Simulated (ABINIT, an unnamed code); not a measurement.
# AlN (Fm-3m): elastic constants by linear response, part 3 of 3

How stiff is AlN (Fm-3m), and how do its ions respond?

ABINIT 10.8.3; DFT LDA, scalar-relativistic, plane waves, PseudoDojo norm-conserving pseudopotentials.

So far. Step 5 (Zone-centre response): The acoustic modes at Γ come out as far as 1.6 cm⁻¹ from zero, where they should vanish, a small numerical error; the Born charges miss their sum rule by 1.7e-4 e, which is good. Step 6 (Modes with the sum rule): The rule moves no optical mode by more than 0.1 cm⁻¹.

## 7. Finite strains in the unnamed code

Finite strains of the cell give the same constants by another road.

This step: DFT LDA, scalar-relativistic, plane waves, PseudoDojo norm-conserving pseudopotentials (unnamed code).

The input, input.yaml:

```yaml
crystal:
  lattice:
    - [-2.0018546112, 0.0, 2.0018546112]
    - [0.0, 2.0018546112, 2.0018546112]
    - [-2.0018546112, 2.0018546112, 0.0]
  atoms:
    - { symbol: Al, position: [0.5, 0.5, 0.5] }
    - { symbol: "N", position: [0.0, 0.0, 0.0] }
kpoints:
  mp_grid: { grid: [8, 8, 8] }
hamiltonian:
  xc: lda
  pseudopotentials: { kind: nc, accuracy: standard }
scf:
  occupations: { method: fixed }
output:
  forces: true
  stress: true
  eigenvalues: true
basis:
  ecutwfc: 979.61
elastic:
  mode: relaxed_ion
```

Run with:

```sh
$ dft run input.yaml --threads 2 --pin off --max-ram 4096MiB --backend cpu --events-out ev --progress --plain --runs-dir out
```

What it wrote:

```text
Warning: basis.ecutwfc = 979.61 eV is below the records' recommended 1142.878222 eV, and the density's cutoff is lower with it unless basis.ecutrho_ratio is high enough to keep the records' density cutoff: compare with a run at a higher cutoff
Engine: dft, aarch64-unknown-linux-gnu
Pseudopotentials: kind: nc
Pseudopotential: Al, nc, valence charge 3, recommended cutoff 598.650497 eV (normal), Al.nc.paw (PseudoDojo's, or run here from an input of PseudoDojo's; its table is named by hamiltonian.pseudopotentials.accuracy)
Pseudopotential: N, nc, valence charge 5, recommended cutoff 1142.878222 eV (normal), N.nc.paw (PseudoDojo's, or run here from an input of PseudoDojo's; its table is named by hamiltonian.pseudopotentials.accuracy)
Functional definition: SPW92
  exchange = slater_x
  correlation = pw_c
Crystal: 2 atoms, lattice volume = 16.045 Å³
Basis set: ecut = 979.61 eV, 1139 PW (Γ)
Bands: 8, of which v1, the nominal top of the filled ones, is band 4 counted from 1 (3 counted from 0)
Symmetry: 48 space group operations
Space group: Fm-3m (ITA 225), of the structure as read, at distance tolerance 2.5e-5 Å
k-points: 29 of 512
Non-local potential: Al, projectors of the file, l = 0: 2, l = 1: 2, l = 2: 2
Non-local potential: N, projectors of the file, l = 0: 2, l = 1: 2
Initial density: superposition of atomic densities (chi_scale 0.1, normalization cell, long waves kept (reshape's long-wave potential 0.00 eV rms))
Initial wavefunctions: pseudopotential atomic-orbital guess
Functional: x = slater, c = lda
SCF iter   1: F=—  HF=-350.444479 eV  |F-HF|=—  |Δ(HF+E_count)|=         —  Δρ=1.44e-1  dr2=3.55e0  ethr=3.10e-3  ⟨swp⟩=5.2  Hψ=1601  notcnv=0  defer=48
preconditioner: auto → none  [insulator: Δε(μ)=6.840 eV  Ē_g=17.963 eV  n_scr=0 (ndim 8)  ℏωp=26.2 eV  f_vac=0.000  ε∞_Penn≈3.1]
SCF iter   2: F=—  HF=-349.392532 eV  |F-HF|=—  |Δ(HF+E_count)|=    1.05e0  Δρ=6.15e-2  dr2=3.13e-1  ethr=3.10e-3  ⟨swp⟩=3.0  Hψ=742  notcnv=0  defer=52
SCF iter   3: F=—  HF=-349.302621 eV  |F-HF|=—  |Δ(HF+E_count)|=   8.99e-2  Δρ=1.91e-2  dr2=2.67e-2  ethr=3.10e-3  ⟨swp⟩=2.3  Hψ=426  notcnv=0  defer=45
SCF iter   4: F=—  HF=-349.295649 eV  |F-HF|=—  |Δ(HF+E_count)|=   6.97e-3  Δρ=6.73e-4  dr2=1.89e-5  ethr=3.34e-4  ⟨swp⟩=2.0  Hψ=295  notcnv=0  defer=53
SCF iter   5: F=—  HF=-349.295667 eV  |F-HF|=—  |Δ(HF+E_count)|=   1.82e-5  Δρ=1.32e-4  dr2=1.10e-6  ethr=2.37e-7  ⟨swp⟩=2.0  Hψ=350  notcnv=0  defer=53
SCF iter   6: F=—  HF=-349.295665 eV  |F-HF|=—  |Δ(HF+E_count)|=   1.50e-6  Δρ=6.13e-6  dr2=5.89e-9  ethr=1.37e-8  ⟨swp⟩=2.3  Hψ=335  notcnv=0  defer=10
SCF iter   7: F=—  HF=-349.295665 eV  |F-HF|=—  |Δ(HF+E_count)|=   1.53e-9  Δρ=4.73e-7  dr2=2.69e-11  ethr=7.36e-11  ⟨swp⟩=2.3  Hψ=338  notcnv=0  defer=10
SCF iter   8: F=—  HF=-349.295665 eV  |F-HF|=—  |Δ(HF+E_count)|=  5.68e-12  Δρ=4.23e-8  dr2=1.49e-13  ethr=3.37e-13 (applied; sched 1.00e-12)  ⟨swp⟩=2.3  Hψ=339  notcnv=0  defer=10
SCF iter   9: F=-349.295665 eV  HF=-349.295665 eV  |F-HF|=0.00e0  |Δ(HF+E_count)|=    0.00e0  Δρ=3.23e-9  dr2=8.53e-16  ethr=1.00e-12  ⟨swp⟩=6.4  Hψ=1262  notcnv=0
SCF 1 converged in 9 iterations: F = -349.295665 eV  dr2 = 8.53e-16
Crystal: 2 atoms, lattice volume = 15.980 Å³
Basis set: ecut = 979.61 eV, 1115 PW (Γ)
Symmetry: 16 space group operations
k-points: 59 of 512
Initial density: handed on by an earlier stage of this run
Initial wavefunctions: those handed on with the density
iter 1 solved again at ethr=2.52e-6 eV; its pass at ethr=3.10e-3 eV (dr2=2.02e-4 eV) is discarded
[...]
preconditioner: auto → none  [insulator: Δε(μ)=4.779 eV  Ē_g=17.080 eV  n_scr=0 (ndim 8)  ℏωp=26.3 eV  f_vac=0.002  ε∞_Penn≈3.4]
[...]
SCF 2 converged in 7 iterations: F = -349.295289 eV  dr2 = 6.97e-14
Crystal: 2 atoms, lattice volume = 16.109 Å³
[...]
preconditioner: auto → none  [insulator: Δε(μ)=4.696 eV  Ē_g=16.975 eV  n_scr=0 (ndim 8)  ℏωp=26.2 eV  f_vac=0.002  ε∞_Penn≈3.4]
[...]
SCF 3 converged in 6 iterations: F = -349.295307 eV  dr2 = 7.79e-15
Crystal: 2 atoms, lattice volume = 16.077 Å³
[...]
preconditioner: auto → none  [insulator: Δε(μ)=4.731 eV  Ē_g=17.001 eV  n_scr=0 (ndim 8)  ℏωp=26.2 eV  f_vac=0.002  ε∞_Penn≈3.4]
[...]
SCF 4 converged in 4 iterations: F = -349.295605 eV  dr2 = 1.67e-14
Crystal: 2 atoms, lattice volume = 16.012 Å³
Basis set: ecut = 979.61 eV, 1131 PW (Γ)
[...]
preconditioner: auto → none  [insulator: Δε(μ)=4.768 eV  Ē_g=17.051 eV  n_scr=0 (ndim 8)  ℏωp=26.2 eV  f_vac=0.002  ε∞_Penn≈3.4]
[...]
SCF 5 converged in 4 iterations: F = -349.295567 eV  dr2 = 2.29e-16
Crystal: 2 atoms, lattice volume = 16.044 Å³
Symmetry: 8 space group operations
k-points: 95 of 512
[...]
preconditioner: auto → none  [insulator: Δε(μ)=4.731 eV  Ē_g=17.025 eV  n_scr=0 (ndim 8)  ℏωp=26.2 eV  f_vac=0.002  ε∞_Penn≈3.4]
[...]
SCF 6 converged in 7 iterations: F = -349.295423 eV  dr2 = 1.24e-15
[...]
preconditioner: auto → none  [insulator: Δε(μ)=4.728 eV  Ē_g=17.025 eV  n_scr=0 (ndim 8)  ℏωp=26.2 eV  f_vac=0.002  ε∞_Penn≈3.4]
[...]
SCF iter   3: F=—  HF=-349.295423 eV  |F-HF|=—  |Δ(HF+E_count)|=  2.25e-10  Δρ=1.60e-6  dr2=3.10e-11  ethr=1.89e-12  ⟨swp⟩=2.0  Hψ=1083  notcnv=0  defer=99
SCF iter   4: F=-349.295423 eV  HF=-349.295423 eV  |F-HF|=1.14e-13  |Δ(HF+E_count)|=  6.37e-11  Δρ=4.19e-8  dr2=3.83e-14  ethr=1.00e-12  ⟨swp⟩=4.1  Hψ=3050  notcnv=0
SCF 7 converged in 4 iterations: F = -349.295423 eV  dr2 = 3.83e-14
SCF iter   1: F=—  HF=-349.295620 eV  |F-HF|=—  |Δ(HF+E_count)|=         —  Δρ=2.49e-6  dr2=5.68e-11  ethr=1.00e-12  ⟨swp⟩=6.9  Hψ=5860  notcnv=0  defer=142
preconditioner: auto → none  [insulator: Δε(μ)=4.750 eV  Ē_g=17.026 eV  n_scr=0 (ndim 8)  ℏωp=26.2 eV  f_vac=0.002  ε∞_Penn≈3.4]
SCF iter   2: F=—  HF=-349.295620 eV  |F-HF|=—  |Δ(HF+E_count)|=  1.28e-10  Δρ=1.25e-6  dr2=1.25e-11  ethr=7.10e-13 (applied; sched 1.00e-12)  ⟨swp⟩=1.1  Hψ=1555  notcnv=0  defer=142
SCF iter   3: F=—  HF=-349.295620 eV  |F-HF|=—  |Δ(HF+E_count)|=  4.12e-11  Δρ=3.88e-7  dr2=2.32e-12  ethr=1.56e-13 (applied; sched 1.00e-12)  ⟨swp⟩=2.0  Hψ=1057  notcnv=0  defer=142
SCF iter   4: F=-349.295620 eV  HF=-349.295620 eV  |F-HF|=0.00e0  |Δ(HF+E_count)|=  3.81e-12  Δρ=1.29e-8  dr2=3.88e-15  ethr=1.00e-12  ⟨swp⟩=3.1  Hψ=2993  notcnv=0
SCF 8 converged in 4 iterations: F = -349.295620 eV  dr2 = 3.88e-15
SCF iter   1: F=—  HF=-349.295620 eV  |F-HF|=—  |Δ(HF+E_count)|=         —  Δρ=2.48e-6  dr2=5.67e-11  ethr=1.00e-12  ⟨swp⟩=6.9  Hψ=5935  notcnv=0  defer=135
preconditioner: auto → none  [insulator: Δε(μ)=4.750 eV  Ē_g=17.025 eV  n_scr=0 (ndim 8)  ℏωp=26.2 eV  f_vac=0.002  ε∞_Penn≈3.4]
SCF iter   2: F=—  HF=-349.295620 eV  |F-HF|=—  |Δ(HF+E_count)|=  1.28e-10  Δρ=1.24e-6  dr2=1.24e-11  ethr=7.09e-13 (applied; sched 1.00e-12)  ⟨swp⟩=1.2  Hψ=1554  notcnv=0  defer=135
SCF iter   3: F=—  HF=-349.295620 eV  |F-HF|=—  |Δ(HF+E_count)|=  4.08e-11  Δρ=3.88e-7  dr2=2.33e-12  ethr=1.56e-13 (applied; sched 1.00e-12)  ⟨swp⟩=2.0  Hψ=1070  notcnv=0  defer=135
SCF iter   4: F=-349.295620 eV  HF=-349.295620 eV  |F-HF|=5.68e-14  |Δ(HF+E_count)|=  3.92e-12  Δρ=1.27e-8  dr2=3.68e-15  ethr=1.00e-12  ⟨swp⟩=3.1  Hψ=2998  notcnv=0
SCF 9 converged in 4 iterations: F = -349.295620 eV  dr2 = 3.68e-15
SCF converged after 9 iterations
Free energy (F): -349.295665 eV
Harris-Foulkes:  -349.295665 eV  (|F-HF|=0.00e0)
Internal energy: -349.295665 eV  (E = F + TS)
E sigma→0 (E₀):  -349.295665 eV
Fermi energy:    11.322192 eV
--- Per-component energies (eV) ---
  E_band       = 39.147450
  E_kinetic    = 228.898461
  E_local      = -160.082266  (includes V_loc(G=0)·N_el)
  E_nonlocal   = -21.171277
  E_hartree    = 59.909648
  E_xc         = -117.733917
  E_vxc        = -128.316764  (∫ρ·V_xc dr)
  E_ewald      = -339.116313
  E_smearing   = -0.000000  (= −TS)
  E_closure    = 0.000000  (closes the sum)
  Σ components = -349.295665   (vs F -349.295665, Δ=0.00e0)
--- Forces (eV/Å), atoms counted from 1 ---
  atom   1  Al    -0.00000000    -0.00000000    -0.00000000
  atom   2  N      0.00000000    -0.00000000     0.00000000
  max |Σ_I F_I| component: 2.30e-31 eV/Å
--- Stress (GPa, compression-positive) ---
        0.033441       0.000000      -0.000000
       -0.000000       0.033441      -0.000000
       -0.000000      -0.000000       0.033441
  P = ⅓ Tr σ = 0.0334 GPa (0.334 kbar)
--- Band table (eV; the first three rows and the last of 29) ---
  k-point 0: bands = ["-6.3396", "11.3222", "11.3222", "11.3222", "17.5273", "23.5214", "23.5214", "23.5214"]
  k-point 1: bands = ["-6.0081", "9.8385", "11.1272", "11.1272", "18.3186", "22.3722", "23.9577", "23.9577"]
  k-point 2: bands = ["-5.0600", "6.9455", "10.7043", "10.7043", "18.4965", "22.6269", "23.7371", "23.7371"]
  k-point 28: bands = ["-1.6430", "5.4375", "5.4375", "7.3084", "19.5728", "22.1309", "22.1309", "23.8002"]
--- Elastic constants: 2 strain directions × 4 members + reference (group order 48) ---
  dense FFT box of the reference and of every strained cell: 30×30×30
  strains applied: 11, 23; error gains: componentwise 1.00 (the most a stress slope's error grows in a printed constant), spectral 1.73 (1 for all six strains in a standard setting)
  C = ∂σ_k/∂η_j (tension-positive GPa; Voigt order 11 22 33 23 13 12):
       484.882    170.880    170.880     -0.000      0.000     -0.000
       170.880    484.882    170.880      0.000      0.000     -0.000
       170.880    170.880    484.882     -0.000      0.000     -0.000
         0.000     -0.000     -0.000    330.373     -0.000     -0.000
        -0.000      0.000     -0.000     -0.000    330.373      0.000
        -0.000      0.000      0.000     -0.000      0.000    330.373
  reference stress σ⁰ (GPa):     -0.033     -0.033     -0.033      0.000      0.000      0.000
  C* (energy form; C + prestress term) asymmetry max|C*_kj − C*_jk| = 5.684e-14 GPa — a small one proves nothing (zero by symmetry where the batch's group is 432, −43m or m−3m); a large one is finite-difference/SCF noise where every solve meets its electron count
  moduli (Voigt/Reuss/Hill, GPa): K = 275.55/275.55/275.55   G = 261.02/229.15/245.09   E = 567.12   ν = 0.157
  mechanically stable: yes (min eigenvalue of sym C = 314.00 GPa)
  strain η (Voigt 11):  stress-route row diagonal C_11 = 484.88 GPa, energy-path curvature d²(F+E_count+ΔE)/dδ²/Ω₀ = 485.63 GPa
    cells at ±δ against ±2δ: C11 485.06 and 485.60 GPa, apart by 0.11 % of the column's largest entry
         δ    σ_11 (GPa)             F (eV)   n_scf  n_hpsi   n_pw
    -4.000e-3      -2.0219        -349.2952885       7    9776   1130   relax 0 steps, max|allowed force component| 3.70e-31 eV/Å
    -2.000e-3      -1.0153        -349.2955671       4    7972   1132   relax 0 steps, max|allowed force component| 2.47e-32 eV/Å
     2.000e-3       0.9249        -349.2956047       4    8085   1139   relax 0 steps, max|allowed force component| 1.48e-31 eV/Å
     4.000e-3       1.8628        -349.2953067       6    8478   1139   relax 0 steps, max|allowed force component| 4.24e-30 eV/Å
  strain η (Voigt 23):  stress-route row diagonal C_44 = 330.37 GPa, energy-path curvature d²(F+E_count+ΔE)/dδ²/Ω₀ = 330.78 GPa
    cells at ±δ against ±2δ: C44 330.36 and 330.33 GPa, apart by 0.01 % of the column's largest entry
         δ    σ_23 (GPa)             F (eV)   n_scf  n_hpsi   n_pw
    -4.000e-3      -1.3213        -349.2954231       7   15039   1139   relax 0 steps, max|allowed force component| 1.18e-30 eV/Å
    -2.000e-3      -0.6607        -349.2956204       4   12887   1139   relax 0 steps, max|allowed force component| 1.38e-30 eV/Å
     2.000e-3       0.6607        -349.2956204       4   12795   1139   relax 0 steps, max|allowed force component| 3.08e-30 eV/Å
     4.000e-3       1.3213        -349.2954231       4   12490   1139   relax 0 steps, max|allowed force component| 1.38e-30 eV/Å
```

The job ended after 12 s (2 threads of Arm Neoverse N1, shared host; peak memory 0.29 GiB).

This step gave:

| Property | Result |
| --- | --- |
| pressure | 0.03344 GPa |

The Voigt bulk modulus by finite strains is 275.5 GPa.

## 8. The two compared

The two runs side by side. Further quantities:

```
 quantity  ABINIT  unnamed
C11 (GPa)   484.3   484.9
C12 (GPa)   171.3   170.9
C13 (GPa)   171.3   170.9
C22 (GPa)   484.3   484.9
C23 (GPa)   171.3   170.9
C33 (GPa)   484.3   484.9
C44 (GPa)   330.7   330.4
C55 (GPa)   330.7   330.4
C66 (GPa)   330.7   330.4
```

## 9. Summary of results

| Item | Value |
| --- | --- |
| space group after relaxation | Fm-3m |
| volume per atom | 8.02 Å³ |
| highest optical zone-centre mode (no LO-TO term) | 484.0 cm⁻¹ |
| highest mode moved by the LO-TO term | 899.6 cm⁻¹ |
| mean high-frequency dielectric constant | 4.96 |
| largest Born charge in size (third of the trace) | 2.93 e |
| mean static dielectric constant | 17.1 |
| C11, C33, C44, C12 (relaxed ions) | 484.3, 484.3, 330.7, 171.3 GPa |
| imaginary optical modes at the zone centre (no q mesh in this session) | none |

What this shows: AlN (Fm-3m) has a bulk modulus of 275.6 GPa (Voigt mean, relaxed ions). With an inversion centre the piezoelectric tensor vanishes by symmetry. At the LDA level the optical modes of AlN (Fm-3m) at the zone centre (no LO-TO term) lie at 484 cm⁻¹. Along the directions run, the highest mode that the macroscopic field moves lies at 900 cm⁻¹. Lattice motion raises the mean dielectric constant from 4.956 to 17.12. Clamped and relaxed constants agree within 0.5 GPa. Strain response and finite strains agree within 0.1 % of the largest constant. The Born charge of Al is 2.927 e against a formal charge of +3, close to the ionic value. The Lyddane-Sachs-Teller relation holds: (ωLO/ωTO)² is 3.45 and ε₀/ε∞ is 3.45. These are harmonic frequencies at zero temperature: anharmonic shifts and linewidths and thermal expansion are left out. The unnamed code warns that the cutoff lies 14 % under the one recommended for these files. The structure comes from a database by way of an earlier relaxation and need not be the phase that is stable at ambient conditions.

[Host names and launcher messages were left out of these logs when they were recorded.]

[Logs are printed without paths, hosts, clocks, repeated set-up lines and the standing remarks that a program may print on its own settings, such as how far it seeks lower states.]

[Hosts, paths, dates, database ids (printed as entryN), source tags and the programs' standing remarks are cut or masked in the printed files.]
